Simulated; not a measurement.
# The substitutional impurity Sn_O in LaOF (R-3m) at charge −1, part 2 of 2

Wanted: the geometry of Sn_O at charge −1 in LaOF (R-3m), and the states that it brings. We take a cell of 36 host atoms with 1 O taken out and 1 Sn put in.

Plane-wave PAW DFT, LDA; relaxation and single points of a defect supercell at fixed charge in a uniform background.

So far: Starting point; Relaxing the atoms, LDA.

## 2. Relaxing the atoms, LDA (continued)

Level of this step: plane-wave PAW DFT, LDA; relaxation of all atoms of a defect supercell at fixed charge in a uniform background.

Relaxation path (22 of 24):

| step | energy less that of the first step (eV) | largest force component (eV/Å) |
| --- | --- | --- |
| 1 | 0.0000 | 11.8261 |
| 2 | -4.7248 | 3.0707 |
| 3 | -6.7152 | 0.7730 |
| 4 | -7.0474 | 0.7311 |
| 5 | -7.1180 | 0.2785 |
| 6 | -7.1983 | 0.2136 |
| 8 | -7.3647 | 0.2401 |
| 9 | -7.4587 | 0.1686 |
| 10 | -7.5506 | 0.2278 |
| 11 | -7.6678 | 0.2593 |
| 12 | -7.7965 | 0.2334 |
| 13 | -7.9240 | 0.1823 |
| 14 | -7.9750 | 0.1610 |
| 15 | -7.9941 | 0.1421 |
| 16 | -8.0060 | 0.1560 |
| 17 | -8.0122 | 0.1011 |
| 19 | -8.0251 | 0.0628 |
| 20 | -8.0273 | 0.0653 |
| 21 | -8.0301 | 0.0341 |
| 22 | -8.0305 | 0.0346 |
| 23 | -8.0311 | 0.0210 |
| 24 | -8.0312 | 0.0121 |

The atoms that moved most (Å, from the sites as typed, ahead of the random displacement, the mean shift of all atoms taken out):

| atom | dx | dy | dz | length |
| --- | --- | --- | --- | --- |
| F11 | 1.677 | 0.934 | -0.532 | 1.992 |
| Sn27 | -0.111 | 0.486 | -1.604 | 1.680 |
| La26 | -0.504 | 0.150 | 0.211 | 0.566 |
| La20 | 0.343 | 0.143 | 0.104 | 0.385 |
| F35 | -0.251 | -0.192 | 0.094 | 0.330 |
| O33 | -0.184 | -0.114 | 0.176 | 0.279 |
| O3 | 0.065 | -0.023 | 0.262 | 0.271 |
| F17 | -0.252 | -0.019 | -0.042 | 0.256 |

Final coordinates:

```xyz
36
Lattice="-3.9769 6.8882 0.0000 -11.9307 0.0000 0.0000 -1.9885 1.1480 6.6092" Properties=species:S:1:pos:R:3 pbc="T T T"
La   -1.9988    1.1440    1.6263
La   -5.9294    3.2592    5.0712
O    -3.9127    2.2749    5.9929
O    -3.9930    2.2039    0.8019
F    -1.7967    1.1781    4.0865
F    -6.1002    3.4292    2.5325
La   -5.8972    1.1843    1.5722
La  -10.0529    3.3185    5.1491
O    -7.9866    2.3588    5.7677
O    -8.0090    2.3764    0.8214
F    -4.2896    2.0835    3.5059
F    -9.9596    3.3346    2.5880
La  -10.0141    1.1237    1.5089
La  -14.0283    3.4169    5.2020
O   -11.9963    2.2456    5.8212
O   -11.9660    2.3014    0.9866
F   -10.1952    1.1304    3.9961
F   -13.9682    3.4140    2.5986
La   -4.0167    4.4540    1.5754
La   -7.6123    7.0326    5.2045
O    -5.9122    5.6040    5.7832
O    -6.0114    5.5646    0.8432
F    -3.9811    4.6141    4.0890
F    -7.7512    6.7736    2.5122
La   -8.0053    4.5931    1.6544
La  -12.4356    7.0398    5.3117
Sn  -10.0541    6.2277    4.1266
O   -10.0915    5.7486    0.8433
F    -7.7953    4.4616    4.0688
F   -12.1603    6.9586    2.5468
La  -11.9754    4.5915    1.6915
La  -15.9825    6.7915    5.2268
O   -14.1046    5.6278    5.9073
O   -14.0165    5.6631    0.9604
F   -12.1826    4.4016    4.1315
F   -15.9850    6.7855    2.5734
```

The largest force component ends at 0.0121 eV/Å, within the tolerance of 0.02 eV/Å. The energy fell by 8.03 eV, counted from the randomly displaced start.

Neighbours of Sn27 at the end:

| atom | distance (Å) |
| --- | --- |
| F30 | 2.732 |
| La26 | 2.781 |
| La20 | 2.788 |
| F35 | 2.805 |
| F24 | 2.865 |
| F29 | 2.868 |
| La8 | 3.084 |
| La7 | 3.156 |

## 3. Single point

This run also reports how far each state near the gap is spread, and the spin density at the nuclei.

The input, qm1_M1.point/input.yaml:

```yaml
crystal:
  checkpoint: "../qm1_M1.relax.run"
  host: checkpoint
total_charge: -1
basis:
  ecutwfc: 420
  xc_grid: 2
hamiltonian:
  xc: lda
kpoints:
  mp_grid: { grid: [1, 1, 1] }
magnetization:
  spin_polarized: true
  initial_magnetization: 1
  spin_locking: { lock_magnetization: hard }
scf:
  occupations: { method: fermi_dirac, width: 0.01 }
  max_iter: 80
output:
  forces: true
  eigenvalues: true
  charged_corrections:
    epsilon: [3.81, 3.81, 3.51]
    static_epsilon: [13.95, 13.95, 12.34]
    defect_position: [0.688649, 0.459099, 0.868105]
  eigenstates: { localisation: true }
  populations: true
  efg: {}
checkpoint:
  write: "../qm1_M1.point.run"
  compress: false
  write_wavefunctions: false
  write_every: 100000
```

Launch:

```bash
$ dft run input.yaml --threads 2 --pin off --max-ram 3768MiB --backend cpu --events-out ev --progress --plain --runs-dir out
```

Numbers of over 12 decimals in the logs are rounded to 6 here.

The log of the run:

```text
[...]
crystal.checkpoint: the structure is that of <dir>, a `relax` run, at its step 24: its result, under lda at a charge of -1 e; 36 atoms read, 1 with a starting moment; this run starts in the magnetic order that was found there; [...]
La: projections on atomic orbitals take those of the free atom [Kr 4d10] 4f0 5s2 5p6 5d1 6s2, of charge +0.00 (hamiltonian.pseudopotentials.projection_atoms); the dataset's partial waves leave at most 1.9e-5 of an orbital's norm unspanned inside its sphere
Sn, La: output.efg is read without spin–orbit coupling, which moves field gradients at and beside such atoms by some per cent and up to a factor of two; PAW files take it under magnetization.noncollinear and magnetization.spin_orbit
[...]
Crystal: 36 atoms, lattice volume = 543.156 Å³
Basis set: ecut = 420 eV, 10611 PW (Γ), exchange–correlation on 108×160×96 points (8 copies of the dense FFT grid, shifted against one another)
Bands: 185, of which v1, the nominal top of the filled ones, is band 149 counted from 1 (148 counted from 0)
Symmetry: 1 space group operations
[...]
k-points: 1
[...]
Starting moments: Σ|m| = 1 μB on 1 of 36 sites
[...]
SCF iter   1: F=—  HF=-94668.061419 eV  |F-HF|=—  |Δ(HF+E_count)|=         —  Δρ=3.81e-1 (↑3.81e-1 ↓3.77e-1)  dr2=6.73e3  dr2_m=1.59e-1  M=1.000 μB ∫|m|=1.024 μB  β_m=0.30  ethr=3.10e-3  ⟨swp⟩=6.0  Hψ=1570  notcnv=0
[...]
spin=Collinear: Kerker preconditioning applied to the charge; magnetization (m = ρ↑ − ρ↓) channel mixes plain (no charge-response kernel on spin).
SCF iter   2: F=—  HF=-94574.531042 eV  |F-HF|=—  |Δ(HF+E_count)|=    9.35e1  Δρ=1.07e-1 (↑1.07e-1 ↓1.06e-1)  dr2=2.13e2  dr2_m=4.15e-2  M=1.000 μB ∫|m|=1.042 μB  β_m=0.27  ethr=3.10e-3  ⟨swp⟩=11.0  Hψ=2557  notcnv=0  defer=59
[...]
SCF iter  17: F=-94481.728710 eV  HF=-94481.728710 eV  |F-HF|=5.49e-9  |Δ(HF+E_count)|=   1.11e-8  Δρ=8.26e-7 (↑8.26e-7 ↓8.24e-7)  dr2=1.72e-8  dr2_m=1.58e-10  M=1.000 μB ∫|m|=1.057 μB  ethr=3.37e-11  ⟨swp⟩=27.5  Hψ=3775  notcnv=0
SCF 1 converged in 17 iterations: F = -94481.728710 eV  dr2 = 1.72e-8
[...]
SCF converged after 17 iterations
[...]
Magnetization: 1.0000 μB (149.0000 up, 148.0000 down)
Absolute magnetization: 1.0653 μB (∫|ρ↑−ρ↓|, with the PAW one-centre terms)
[...]
Per-site moments (μB) at R_I (Å): [(0.00177505, 0.925640), (0.00175862, 0.966221), (0.00307973, 0.925640), [... 33 left out ...]
Free energy (F): -94481.728710 eV
[...]
Internal energy: -94481.728710 eV  (E = F + TS)
E sigma→0 (E₀):  -94481.728710 eV
Fermi energy:    12.202725 (↑ 12.657475, ↓ 12.042125) eV
[...]
--- Forces (eV/Å), atoms counted from 1 ---
  atom   1  La    -0.00041217     0.00018775    -0.00003754
  atom   2  La     0.00059219    -0.00092388    -0.00194654
  [... 5 atoms left out ...]
  atom   8  La    -0.00010287    -0.00201548    -0.00325779
  [... 1 atom left out ...]
  atom  10  O      0.00078382     0.00453730     0.00179594
  [... 9 atoms left out ...]
  atom  20  La    -0.00399791    -0.00087485    -0.00197528
  [... 1 atom left out ...]
  atom  22  O     -0.00328577    -0.00228379     0.00053307
  [... 2 atoms left out ...]
  atom  25  La     0.00703577    -0.00805564    -0.00192659
  atom  26  La     0.00974920    -0.00081861     0.01067609
  atom  27  Sn    -0.00459085     0.00868102     0.00257453
  atom  28  O     -0.01210309     0.00131824    -0.00938313
  atom  29  F      0.00213393    -0.00169676     0.00028633
  [... 5 atoms left out ...]
  atom  35  F      0.00113523    -0.00017616     0.00277315
  [... 1 atom left out ...]
  max |Σ_I F_I| component: 2.77e-5 eV/Å
--- PAW observables at the nuclei: V_zz in 10²¹ V/m², potentials from the cell's mean, atoms counted from 1 ---
  [... 14 lines on atoms farther from the defect left out ...]
  atom   8  La V_zz =   +11.123283   η = 0.5203   by run symmetry: allowed
            electrostatic potential = -9878.256842 V   contact ρ = 2238438.216520 e/Å³   contact ρ_s (e/Å³): all electrons -0.138607, valence -0.120407
  [... 2 lines on atoms farther from the defect left out ...]
  atom  10  O  V_zz =    -2.001128   η = 0.5202   by run symmetry: allowed
[...]
atom  20  La V_zz =   +19.557497   η = 0.5775   by run symmetry: allowed
[...]
atom  22  O  V_zz =    +1.572649   η = 0.7151   by run symmetry: allowed
[...]
atom  25  La V_zz =   +12.651426   η = 0.5482   by run symmetry: allowed
[...]
atom  26  La V_zz =   +23.525506   η = 0.5286   by run symmetry: allowed
[...]
atom  27  Sn V_zz =   +35.046282   η = 0.3429   by run symmetry: allowed
[...]
atom  28  O  V_zz =    -3.413840   η = 0.5325   by run symmetry: allowed
[...]
atom  29  F  V_zz =    -1.957099   η = 0.6079   by run symmetry: allowed
[...]
atom  35  F  V_zz =    -2.470636   η = 0.1934   by run symmetry: allowed
[...]
F Makov-Payne    = n/a  (the rows are of the electrons' constant alone; dft place-levels tells what screens the charge)
[...]
--- Band table (eV) ---
[...]
--- Löwdin populations: 36 sites ---
  site symbol       q [e]    m [muB]
     0     La     10.1103     0.0037
     1     La     10.1202     0.0050
  [... 5 atoms left out ...]
     7     La     10.2455     0.0262
  [... 1 atom left out ...]
     9      O      6.5373     0.0024
  [... 9 atoms left out ...]
    19     La     10.3940     0.2200
  [... 1 atom left out ...]
    21      O      6.5334    -0.0029
  [... 2 atoms left out ...]
    24     La     10.1287     0.0168
    25     La     10.5017     0.1994
    26     Sn     14.1061     0.3688
    27      O      6.4743     0.0041
    28      F      7.3944     0.0165
  [... 5 atoms left out ...]
    34      F      7.3719     0.0200
  [... 1 atom left out ...]
  spilling = 0.002186 (of n_electrons = 297.000000)
```

Wall time 35 s (2 threads of Arm Neoverse V2, shared host); peak memory 1 GiB.

States next to the filling edge at the first k-point, on the run's own zero (eigenstates.tsv). The participation number counts the atoms that a state is spread over, of 36; bands count from 0.

| spin | band | energy (eV) | occupation | participation | largest share on | share |
| --- | --- | --- | --- | --- | --- | --- |
| down | 142 | 8.688 | 1.00 | 10.2 | O16 | 0.19 |
| down | 143 | 8.863 | 1.00 | 11.8 | O16 | 0.15 |
| down | 144 | 8.930 | 1.00 | 12.4 | O34 | 0.13 |
| down | 145 | 9.020 | 1.00 | 5.6 | O4 | 0.29 |
| down | 146 | 11.405 | 1.00 | 5.3 | Sn27 | 0.40 |
| down | 147 | 11.695 | 1.00 | 5.1 | Sn27 | 0.42 |
| down | 148 | 12.389 | 0.00 | 6.8 | Sn27 | 0.32 |
| down | 149 | 13.381 | 0.00 | 20.3 | La26 | 0.10 |
| down | 150 | 13.503 | 0.00 | 17.4 | La8 | 0.13 |
| down | 151 | 13.562 | 0.00 | 22.6 | La20 | 0.11 |
| down | 152 | 13.758 | 0.00 | 20.4 | La25 | 0.11 |
| up | 143 | 8.856 | 1.00 | 11.7 | O16 | 0.15 |
| up | 144 | 8.924 | 1.00 | 12.3 | O34 | 0.13 |
| up | 145 | 9.016 | 1.00 | 5.5 | O4 | 0.30 |
| up | 146 | 11.294 | 1.00 | 5.2 | Sn27 | 0.41 |
| up | 147 | 11.600 | 1.00 | 5.0 | Sn27 | 0.42 |
| up | 148 | 12.016 | 1.00 | 5.8 | Sn27 | 0.36 |
| up | 149 | 13.299 | 0.00 | 19.0 | La26 | 0.12 |
| up | 150 | 13.458 | 0.00 | 22.1 | La20 | 0.11 |
| up | 151 | 13.512 | 0.00 | 21.8 | La25 | 0.10 |
| up | 152 | 13.732 | 0.00 | 18.7 | La25 | 0.12 |
| up | 153 | 13.787 | 0.00 | 17.5 | La7 | 0.13 |

Under LDA at the zone centre alone, the highest filled state is spin up, spread over 6 of 36 atoms, and the lowest empty one, 0.37 eV above it, is spin down, spread over 7 of 36 atoms.

Löwdin populations of the atoms near the centre, and their excess over far atoms of the same element, which can also hold differences between inequivalent host sites (the log counts sites from 0):

| atom | distance from the centre (Å) | electrons | excess |
| --- | --- | --- | --- |
| Sn27 | 1.69 | 14.106 | - |
| La8 | 2.49 | 10.246 | 0.118 |
| La25 | 2.53 | 10.129 | 0.001 |
| La20 | 2.72 | 10.394 | 0.266 |
| O22 | 2.77 | 6.533 | 0.031 |
| O10 | 2.79 | 6.537 | 0.035 |
| La26 | 2.84 | 10.502 | 0.374 |
| O28 | 2.97 | 6.474 | -0.028 |

The largest moments in the atoms' spheres: Sn27 0.21, La20 0.05, La26 0.04, F30 0.02, F35 0.02, F29 0.02 μB.

Isotropic hyperfine couplings from the contact spin densities (Fermi contact term with core polarisation, no dipolar part), the largest:

| atom | isotope | distance from the centre (Å) | contact spin density (e/Å³) | A (MHz) |
| --- | --- | --- | --- | --- |
| La26 | 139La | 2.84 | 4.57 | 431.0 |
| La20 | 139La | 2.72 | 4.51 | 424.9 |
| F30 | 19F | 4.07 | 0.352 | 219.7 |
| F29 | 19F | 3.01 | 0.303 | 189.0 |
| F35 | 19F | 3.07 | 0.269 | 167.7 |
| Sn27 | 119Sn | 1.69 | 0.413 | -102.6 |
| F24 | 19F | 4.03 | 0.0774 | 48.3 |
| F5 | 19F | 5.05 | 0.0274 | 17.1 |
| La14 | 139La | 4.73 | 0.172 | 16.2 |
| La8 | 139La | 2.49 | -0.139 | -13.1 |

## 4. A variation

The first relaxation is repeated from another random start, with a change in its input.

The input, qm1_M1.try1/input.yaml:

```yaml
crystal:
  lattice:
    - [-3.97690847, 6.88820753, 0.0]
    - [-11.93072542, 0.0, 0.0]
    - [-1.98845424, 1.14803459, 6.60923433]
  atoms:
    - { symbol: La, position: [0.12882996, 0.08588664, 0.22702023] }
    - { symbol: La, position: [0.37117004, 0.24744669, 0.77297977] }
[... 5 atom lines left out ...]
    - { symbol: La, position: [0.37117004, 0.58078003, 0.77297977] }
[... 1 atom line left out ...]
    - { symbol: O, position: [0.31138327, 0.54092218, 0.13170037] }
    - { symbol: F, position: [0.06463813, 0.37642542, 0.61217121] }
[... 8 atom lines left out ...]
    - { symbol: La, position: [0.87117004, 0.24744669, 0.77297977] }
[... 1 atom line left out ...]
    - { symbol: O, position: [0.81138327, 0.20758885, 0.13170037] }
[... 2 atom lines left out ...]
    - { symbol: La, position: [0.62882996, 0.41921997, 0.22702023] }
    - { symbol: La, position: [0.87117004, 0.58078003, 0.77297977] }
    - { symbol: Sn, position: [0.68861673, 0.45907782, 0.86829963] }
    - { symbol: O, position: [0.81138327, 0.54092218, 0.13170037] }
    - { symbol: F, position: [0.56463813, 0.37642542, 0.61217121] }
    - { symbol: F, position: [0.93536187, 0.62357458, 0.38782879] }
[... 4 atom lines left out ...]
    - { symbol: F, position: [0.56463813, 0.70975875, 0.61217121] }
    - { symbol: F, position: [0.93536187, 0.95690791, 0.38782879] }
  host:
    repeats: [2, 3, 1]
    atoms:
      - { symbol: La, position: [0.25765992, 0.25765992, 0.22702023] }
      - { symbol: La, position: [0.74234008, 0.74234008, 0.77297977] }
      - { symbol: O, position: [0.37723346, 0.37723346, 0.86829963] }
      - { symbol: O, position: [0.62276654, 0.62276654, 0.13170037] }
      - { symbol: F, position: [0.12927626, 0.12927626, 0.61217121] }
      - { symbol: F, position: [0.87072374, 0.87072374, 0.38782879] }
total_charge: -1
basis:
  ecutwfc: 420
  xc_grid: 2
hamiltonian:
  xc: lda
kpoints:
  mp_grid: { grid: [1, 1, 1] }
magnetization:
  spin_polarized: true
  initial_magnetization: 1
  spin_locking: { lock_magnetization: hard }
scf:
  occupations: { method: fixed }
  max_iter: 80
output:
  forces: true
  charged_corrections:
    epsilon: [3.81, 3.81, 3.51]
    static_epsilon: [13.95, 13.95, 12.34]
    defect_position: [0.688649, 0.459099, 0.868105]
relax:
  f_tol: 0.02
  max_steps: 40
  random_displacement: { amplitude: 0.08, seed: 5191 }
  constraints:
    - { sites: [0, 1, 3, 4, 6, 12, 13, 15, 16, 17, 18, 22, 30, 31, 33, 35], fix: xyz }
```

The log of the run:

```text
[...]
Crystal: 36 atoms, lattice volume = 543.156 Å³
Basis set: ecut = 420 eV, 10611 PW (Γ), exchange–correlation on 108×160×96 points (8 copies of the dense FFT grid, shifted against one another)
Bands: 185, of which v1, the nominal top of the filled ones, is band 149 counted from 1 (148 counted from 0)
Symmetry: 1 space group operations
k-points: 1
[...]
Starting moments: Σ|m| = 1 μB on 36 of 36 sites
[...]
SCF iter   1: F=—  HF=-94676.843906 eV  |F-HF|=—  |Δ(HF+E_count)|=         —  Δρ=4.22e-1 (↑4.22e-1 ↓4.20e-1)  dr2=8.06e3  dr2_m=5.58e-2  M=1.000 μB ∫|m|=1.029 μB  β_m=0.30  ethr=3.10e-3  ⟨swp⟩=5.0  Hψ=1476  notcnv=0  defer=58
[...]
SCF iter  19: F=-94473.204184 eV  HF=-94473.204187 eV  |F-HF|=2.82e-6  |Δ(HF+E_count)|=   1.08e-5  Δρ=1.10e-5 (↑9.96e-6 ↓1.10e-5)  dr2=4.97e-6  dr2_m=2.41e-8  M=1.000 μB ∫|m|=1.039 μB  ethr=3.37e-9  ⟨swp⟩=3.5  Hψ=1283  notcnv=0
SCF 1 converged in 19 iterations: F = -94473.204184 eV  dr2 = 4.97e-6
[...]
relax step   1: F+E_penalty+E_count = -94473.20418426 eV  Δ(F+E_penalty+E_count) = +0.000e0 eV  max|allowed force component| = 1.120e1 eV/Å  Δτ_max = 0.0000 Å  (19 SCF iters, dr2 threshold 1.00e-5 eV, accepted)
[...]
relax step   2: F+E_penalty+E_count = -94478.30602328 eV  Δ(F+E_penalty+E_count) = -5.102e0 eV  max|allowed force component| = 2.954e0 eV/Å  Δτ_max = 0.1950 Å  (8 SCF iters, dr2 threshold 1.00e-4 eV, accepted)
[...]
- { symbol: F, position: [0.447484, 0.297403, 0.372023] }
    - { symbol: La, position: [0.128830, 0.41921997, 0.227020] }
    - { symbol: La, position: [0.352505, 0.591448, 0.773105] }
    - { symbol: O, position: [0.199307, 0.453379, 0.868869] }
    - { symbol: O, position: [0.326315, 0.541182, 0.118135] }
    - { symbol: F, position: [0.199092, 0.228009, 0.537068] }
    - { symbol: F, position: [0.415379, 0.630351, 0.383449] }
    - { symbol: La, position: [0.128830, 0.75255331, 0.227020] }
    - { symbol: La, position: [0.37117004, 0.914113, 0.77297977] }
    - { symbol: O, position: [0.182641, 0.795356, 0.869532] }
    - { symbol: O, position: [0.31138327, 0.874256, 0.131700] }
    - { symbol: F, position: [0.064638, 0.709759, 0.61217121] }
    - { symbol: F, position: [0.435362, 0.95690791, 0.387829] }
    - { symbol: La, position: [0.628830, 0.085887, 0.227020] }
    - { symbol: La, position: [0.902474, 0.215811, 0.780267] }
    - { symbol: O, position: [0.689756, 0.117907, 0.869816] }
    - { symbol: O, position: [0.801528, 0.215381, 0.122778] }
    - { symbol: F, position: [0.56463813, 0.04309209, 0.61217121] }
    - { symbol: F, position: [0.930093, 0.280618, 0.364623] }
    - { symbol: La, position: [0.627099, 0.417036, 0.250339] }
    - { symbol: La, position: [0.885272, 0.600462, 0.794631] }
    - { symbol: Sn, position: [0.785630, 0.478145, 0.594476] }
    - { symbol: O, position: [0.811254, 0.549142, 0.115450] }
    - { symbol: F, position: [0.555141, 0.363249, 0.614436] }
    - { symbol: F, position: [0.947233, 0.636890, 0.366467] }
    - { symbol: La, position: [0.628830, 0.75255331, 0.227020] }
    - { symbol: La, position: [0.871170, 0.914113, 0.77297977] }
    - { symbol: O, position: [0.677099, 0.806298, 0.872347] }
    - { symbol: O, position: [0.81138327, 0.87425551, 0.131700] }
    - { symbol: F, position: [0.536419, 0.734377, 0.607654] }
    - { symbol: F, position: [0.93536187, 0.956908, 0.387829] }
[key lines of the parts left out:]
SCF converged after 7 iterations
Magnetization: 1.0000 μB (149.0000 up, 148.0000 down)
Free energy (F): -94481.008181 eV
Fermi energy:    12.321673 (↑ 12.321673, ↓ 12.019797) eV
```

Run time: 2.8 min. Hardware: 2 threads; peak memory 0.89 GiB.

The run converged with other settings, drawn as a test and not checked for convergence; the results below rest on the first set.

What was changed: neighbours alone relax (within 4.5 A).

Its energy stands 0.721 eV above that of the sound run.

## 5. Summary of results

```yaml
charge: −1
total_moment: 1.00 μB, locked in the input
energy_gained_in_the_first_finished_relaxation_of_this_state_as_set_up: 8.03 eV, from the randomly displaced start
largest_displacement_from_the_ideal_sites: 1.99 Å
neighbours_of_sn27: F 2.73, La 2.78, La 2.79, F 2.80, F 2.86, F 2.87 Å
move_of_sn27_off_its_site: 1.68 Å
highest_filled_state_at_the_first_k_point: spin up, spread over 6 of 36 atoms
lowest_empty_state_at_the_first_k_point: 0.37 eV above it, spin down, spread over 7 of 36 atoms
largest_contact_hyperfine_coupling: 431 MHz (139La, La26)
```

At charge −1 the cell relaxes by 8.03 eV from its start (a figure that depends in part on that start) in its first finished relaxation; after the last one (LDA) atoms stand up to 1.99 Å from the ideal sites; at the first k-point the highest filled state is spread over 6 of 36 atoms and the lowest empty one lies 0.37 eV above it. The energy fell by 8.031 eV from the randomly displaced start; against the sites as typed, F11 ends farthest off, by 1.99 Å, once the mean shift is taken out. Sn27 ends 1.69 Å from where it was put, so the defect's name tells the start alone. Keep in mind: sampling at the zone centre alone can move energies of charged and open-shell states by tenths of an eV or more in cells of this size; the images are only 7.0 Å apart; LDA makes the gap too small and tends to spread out bound carriers; spin–orbit coupling, which can matter with heavy atoms, is left out.

[Logs are printed without paths, hosts, clocks, repeated set-up lines and the standing remarks that a program may print on its own settings, such as how far it seeks lower states.]

[Hosts, paths, dates, database ids (printed as entryN), source tags and the programs' standing remarks are cut or masked in the printed files.]

[A defect's name tells the site on which it was built; relaxed atoms can leave that site.]

[For some hosts the program warned that the k-mesh of the response run may be too coarse for force constants and the static dielectric constant; such warnings are not shown here.]
